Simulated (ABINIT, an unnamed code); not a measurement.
# K2Se (Fm-3m): bands and cutoff in G0W0 with ABINIT

Wanted: a converged G0W0 gap of K2Se (Fm-3m), or an estimate of the limit.

Method: LDA and many-body steps on it, plane waves, in ABINIT 10.8.3.

Most raw output is cut from this account.

## (1) The starting structure

It takes space group Fm-3m (No. 225, cubic). The conventional cell has a = 7.676 Å, b = 7.676 Å, c = 7.676 Å, α = 90.00°, β = 90.00°, γ = 90.00°. K has 4 Se at 3.32 Å nearest. Nearest to Se lie 8 K at 3.32 Å. Farther neighbours and most contacts between anions are not listed.

The cell and positions come from the Crystallography Open Database and are kept as given unless a step says otherwise.

## (2) Empty states on the mesh, 2×2×2 mesh, 224 bands

This step: ABINIT 10.8.3; DFT, LDA, plane waves, norm-conserving pseudopotentials.

The sums over transitions need many empty states on a uniform mesh; this step solves for them.

The input, run.abi:

```
acell 3*1.0 Angstrom
rprim 
  0.000000000000 3.838000000000 3.838000000000
  3.838000000000 0.000000000000 3.838000000000
  3.838000000000 3.838000000000 0.000000000000
ntypat 2
znucl 19 34
natom 3
typat 1 1 2
xred 
  0.250000000000 0.250000000000 0.250000000000
  0.750000000000 0.750000000000 0.750000000000
  0.000000000000 0.000000000000 0.000000000000
pp_dirpath "pseudos"
pseudos "K.upf, Se.upf"
ecut 48
ngkpt 2 2 2
nshiftk 1
shiftk 0 0 0
kptopt 1
chksymbreak 0
iscf -2
irdden 1
istwfk *1
nband 224
nbdbuf 20
tolwfr 1e-09
nstep 60
prtvol 0
indata_prefix "in"
outdata_prefix "out"
tmpdata_prefix "tmp"
```

On the command line:

```
$ OMP_NUM_THREADS=1 mpirun -n 4 abinit run.abi > log
```

It took 1.9 min on 4 MPI ranks of Arm Neoverse V1, shared host; peak memory 0.49 GiB; 7.8 min of CPU time.

Numbers from this step:

| Item | Value |
| --- | --- |
| gap | 1.896 eV |
| k of the valence top | 0.5, 0.5, 0 |
| k of the conduction bottom | 0, 0, 0 |
| least direct gap | 2.037 eV |
| k points computed | 3 |
| lowest point of the top converged band, above the valence top | 72.8378 eV |

On this mesh the gap is 1.896 eV.

The density comes from a self-consistent run that is not shown.

## (3) Screening, 2×2×2 mesh, 43 bands, screening to 62.6 eV

The RPA dielectric matrix is built and inverted for each q.

This step: RPA screening on LDA, plane waves, norm-conserving pseudopotentials.

run.abi, as its differences from that of step 2:

```diff
@@ -21,10 +21,11 @@
 chksymbreak 0
-iscf -2
-irdden 1
 istwfk *1
-nband 224
-nbdbuf 20
-tolwfr 1e-09
-nstep 60
-prtvol 0
+occopt 1
+irdwfk 1
+optdriver 3
+nband 43
+ecuteps 2.3
+inclvkb 2
+awtr 1
+symchi 1
 indata_prefix "in"
```

The job ended after 6.5 s (4 MPI ranks; peak memory 0.85 GiB).

This step gave:

| Quantity | Value |
| --- | --- |
| ε∞ with local fields, on this mesh, along the program's q direction | 4.501 |
| the same without local fields | 5.525 |
| plasma frequency | 22.63 eV |
| plane waves in the screening matrix | 137 |

Local fields lower ε∞ by 19 %. On a Γ-centred mesh this coarse the value itself is usually too large, while a short band sum pulls it down.

## (4) 43 bands, 62.6 eV

The self-energy is evaluated for the states that the input lists, and the levels follow from it, in one-shot runs by the linearised quasiparticle equation.

This step: G0W0 on LDA, plane waves, norm-conserving pseudopotentials.

run.abi, as its differences from that of step 3:

```diff
@@ -24,8 +24,17 @@
 irdwfk 1
-optdriver 3
+optdriver 4
 nband 43
+gwcalctyp 0
+ecutsigx 48
+symsigma 1
+nkptgw 2
+kptgw 
+  0.5000000000 0.5000000000 0.0000000000
+  0.0000000000 0.0000000000 0.0000000000
+bdgw 
+  20 23
+  19 24
 ecuteps 2.3
-inclvkb 2
-awtr 1
-symchi 1
+irdscr 1
+ppmodel 1
 indata_prefix "in"
```

Elapsed: 5 s, on 4 MPI ranks; peak memory 0.96 GiB.

This step gave:

| Quantity | Value |
| --- | --- |
| G0W0 gap on the points computed | 2.952 eV |
| starting gap on the mesh | 1.896 eV |
| k of the valence top | 0.5, 0.5, 0 |
| k of the conduction bottom | 0, 0, 0 |
| Z at the valence top | 0.802 |
| Z at the conduction bottom | 0.841 |
| least direct G0W0 gap on the computed points | 3.074 eV |

The gap on the mesh goes from 1.90 eV to 2.95 eV, a correction of +1.06 eV.

## (5) Screening, 2×2×2 mesh, 95 bands, screening to 114.3 eV

This step: RPA screening on LDA, plane waves, norm-conserving pseudopotentials.

run.abi, as its differences from that of step 4:

```diff
@@ -24,17 +24,8 @@
 irdwfk 1
-optdriver 4
-nband 43
-gwcalctyp 0
-ecutsigx 48
-symsigma 1
-nkptgw 2
-kptgw 
-  0.5000000000 0.5000000000 0.0000000000
-  0.0000000000 0.0000000000 0.0000000000
-bdgw 
-  20 23
-  19 24
-ecuteps 2.3
-irdscr 1
-ppmodel 1
+optdriver 3
+nband 95
+ecuteps 4.2
+inclvkb 2
+awtr 1
+symchi 1
 indata_prefix "in"
```

Run time: 16 s. Hardware: 4 MPI ranks; peak memory 1.3 GiB; 65 s of CPU time.

Numbers from this step:

```
ε∞ with local fields, on this mesh, along the program's q direction : 4.533
the same without local fields                                       : 5.560
plasma frequency                                                    : 22.63 eV
plane waves in the screening matrix                                 : 331
```

## (6) 95 bands, 114.3 eV

This step: G0W0 on LDA, plane waves, norm-conserving pseudopotentials.

run.abi, as its differences from that of step 5:

```diff
@@ -24,8 +24,17 @@
 irdwfk 1
-optdriver 3
+optdriver 4
 nband 95
+gwcalctyp 0
+ecutsigx 48
+symsigma 1
+nkptgw 2
+kptgw 
+  0.5000000000 0.5000000000 0.0000000000
+  0.0000000000 0.0000000000 0.0000000000
+bdgw 
+  20 23
+  19 24
 ecuteps 4.2
-inclvkb 2
-awtr 1
-symchi 1
+irdscr 1
+ppmodel 1
 indata_prefix "in"
```

Elapsed: 9.5 s, on 4 MPI ranks; peak memory 1.2 GiB; 38 s of CPU time.

Numbers from this step:

| Property | Result |
| --- | --- |
| G0W0 gap on the points computed | 3.105 eV |
| starting gap on the mesh | 1.896 eV |
| k of the valence top | 0.5, 0.5, 0 |
| k of the conduction bottom | 0, 0, 0 |
| Z at the valence top | 0.794 |
| Z at the conduction bottom | 0.836 |
| least direct G0W0 gap on the computed points | 3.217 eV |

Against G0W0 in ABINIT (2×2×2 mesh, 43 bands, screening to 62.6 eV, Godby-Needs plasmon pole), the gap moves by +0.153 eV.

## (7) Screening, 2×2×2 mesh, 204 bands, screening to 176.9 eV

This step: RPA screening on LDA, plane waves, norm-conserving pseudopotentials.

run.abi, as its differences from that of step 6:

```diff
@@ -24,17 +24,8 @@
 irdwfk 1
-optdriver 4
-nband 95
-gwcalctyp 0
-ecutsigx 48
-symsigma 1
-nkptgw 2
-kptgw 
-  0.5000000000 0.5000000000 0.0000000000
-  0.0000000000 0.0000000000 0.0000000000
-bdgw 
-  20 23
-  19 24
-ecuteps 4.2
-irdscr 1
-ppmodel 1
+optdriver 3
+nband 204
+ecuteps 6.5
+inclvkb 2
+awtr 1
+symchi 1
 indata_prefix "in"
```

Wall time 41 s (4 MPI ranks); peak memory 1.9 GiB.

This step gave:

```
ε∞ with local fields, on this mesh, along the program's q direction : 4.544
the same without local fields                                       : 5.566
plasma frequency                                                    : 22.63 eV
plane waves in the screening matrix                                 : 609
```

## (8) 204 bands, 176.9 eV

This step: G0W0 on LDA, plane waves, norm-conserving pseudopotentials.

run.abi, as its differences from that of step 7:

```diff
@@ -24,8 +24,17 @@
 irdwfk 1
-optdriver 3
+optdriver 4
 nband 204
+gwcalctyp 0
+ecutsigx 48
+symsigma 1
+nkptgw 2
+kptgw 
+  0.5000000000 0.5000000000 0.0000000000
+  0.0000000000 0.0000000000 0.0000000000
+bdgw 
+  20 23
+  19 24
 ecuteps 6.5
-inclvkb 2
-awtr 1
-symchi 1
+irdscr 1
+ppmodel 1
 indata_prefix "in"
```

Run time: 35 s. Hardware: 4 MPI ranks; peak memory 2 GiB.

This step gave:

```yaml
g0w0_gap_on_the_points_computed: 3.277 eV
starting_gap_on_the_mesh: 1.896 eV
k_of_the_valence_top: 0.5, 0.5, 0
k_of_the_conduction_bottom: 0, 0, 0
least_direct_g0w0_gap_on_the_computed_points: 3.383 eV
```

Against G0W0 in ABINIT (2×2×2 mesh, 95 bands, screening to 114.3 eV, Godby-Needs plasmon pole), the gap moves by +0.172 eV.

## (9) Side by side

Times are wall times on 4 MPI ranks of Arm Neoverse V1, shared host, good to a factor of about two. A run's time includes the screening step that it read.

```csv
run,mesh,bands,screening cutoff (eV),DFT gap (eV),gap on the mesh (eV),direct (eV),ε∞ used,time
"43 bands, 62.6 eV",2×2×2,43,62.6,1.896,2.952,3.074,4.50,11 s
"95 bands, 114.3 eV",2×2×2,95,114.3,1.896,3.105,3.217,4.53,26 s
"204 bands, 176.9 eV",2×2×2,204,176.9,1.896,3.277,3.383,4.54,77 s
```

## (10) Summary of results

```
43 bands, 62.6 eV   : 2.952 eV
95 bands, 114.3 eV  : 3.105 eV
204 bands, 176.9 eV : 3.277 eV
known limits        : not at the basis limit; no spin-orbit coupling; coarse k mesh
```

In words: From the first rung to the last the gap moves by +0.33 eV for 6.7 times the time. The steps are not yet shrinking, so no limit is drawn. In the G0W0 runs levels were corrected at 2 k points alone, so a gap called «on the mesh» is the least over those, and an edge elsewhere would be missed. The 2×2×2 mesh is coarse for this cell, which bears on the long-range parts of exchange and screening. The many-body steps are scalar-relativistic: spin-orbit coupling is not in them.

[Paths, hosts, dates, memory and timing lines, banners, echoed tables and standing remarks are left out of the program output.]

[Logs are printed without paths, hosts, clocks, repeated set-up lines and the standing remarks that a program may print on its own settings, such as how far it seeks lower states.]

[Runs of the session that timed out or met a known fault of the program may be left out.]

[Hosts, paths, dates, database ids (printed as entryN), source tags and the programs' standing remarks are cut or masked in the printed files.]

[G0W0 gaps are taken among the corrected bands and points alone; a level outside them can change the order at an edge.]

[Where the unnamed code stands beside ABINIT at settings called matched, ABINIT's density can come from a denser mesh and the files from another edition; pairs whose starting gaps differed by over 0.03 eV were left out, so agreement reads better than it is.]
